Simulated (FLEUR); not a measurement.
# Calculated records

```cif
data_eucd
_symmetry_space_group_name_H-M 'Pm-3m'
_symmetry_Int_Tables_number 221
_cell_length_a 3.9169
_cell_length_b 3.9169
_cell_length_c 3.9169
_cell_angle_alpha 90.000
_cell_angle_beta 90.000
_cell_angle_gamma 90.000
_cell_volume 60.09
loop_
_atom_site_label
_atom_site_type_symbol
_atom_site_symmetry_multiplicity
_atom_site_Wyckoff_symbol
_atom_site_fract_x
_atom_site_fract_y
_atom_site_fract_z
_atom_site_occupancy
Eu1 Eu 1 b 0.50000 0.50000 0.50000 1
Cd1 Cd 1 a 0.00000 0.00000 0.00000 1
_calc_subject 'EuCd: parallel and opposed starts'
_calc_method 'PBE with U = 6 eV on Eu f; all-electron FLAPW, Dirac cores, scalar-relativistic bands (and 1 further level or step)'
_calc_program 'FLEUR MaX-R8.1'
_calc_settings_of_one_run 'kmax 3.6 1/bohr, gmax 10.8 1/bohr, muffin tin radii Eu: 2.8, Cd: 2.8 bohr, lmax Eu: [10, 8], Cd: [10, 8], hist occupations, smearing width 0.03 eV, mixer Anderson, mixing 0.05, max iterations 130, stop 0.0001 me/bohr³, collinear spin, 6×3×6 k-mesh, double counting FLL, mesh matched on, seeded occupations whole cubic f orbitals, Hund's first rule, starting moments 7 -7 0 0 μB'
_calc_cost '5 runs, 6.2 min in all on 4 MPI ranks of Intel Xeon Platinum 8375C at 2.90GHz (Ice Lake), shared host (the runs of this entry)'
_calc_notes 'Only 3 starts were tried; other patterns of signs, canted and longer-period orders were not.'
_calc_lowest_state_found 'antiferromagnetic (initial antiferro q=(0,1/2,1/2) +-)'
_calc_largest_site_spin_moment '7.01 μB'
_calc_next_finished_state 'antiferromagnetic, 8.56 meV a seeded atom higher'
_calc_orbital_moment_on_the_atom_of_largest_spin_along_its_spin_spin_orbit_run '-0.0175 μB'
_calc_spin_plus_orbital_moment 'Eu 6.98 μB'
```

[Logs and program files are shortened in this print: banners, set-up blocks, solver, clock and traceback lines can be left out without a mark of their own.]

[Logs are printed without paths, hosts, clocks, repeated set-up lines and the standing remarks that a program may print on its own settings, such as how far it seeks lower states.]

[Hosts, paths, dates, database ids (printed as entryN), source tags and the programs' standing remarks are cut or masked in the printed files.]

[Where a cell is said to come from a database of computed structures, the database is the Materials Project.]
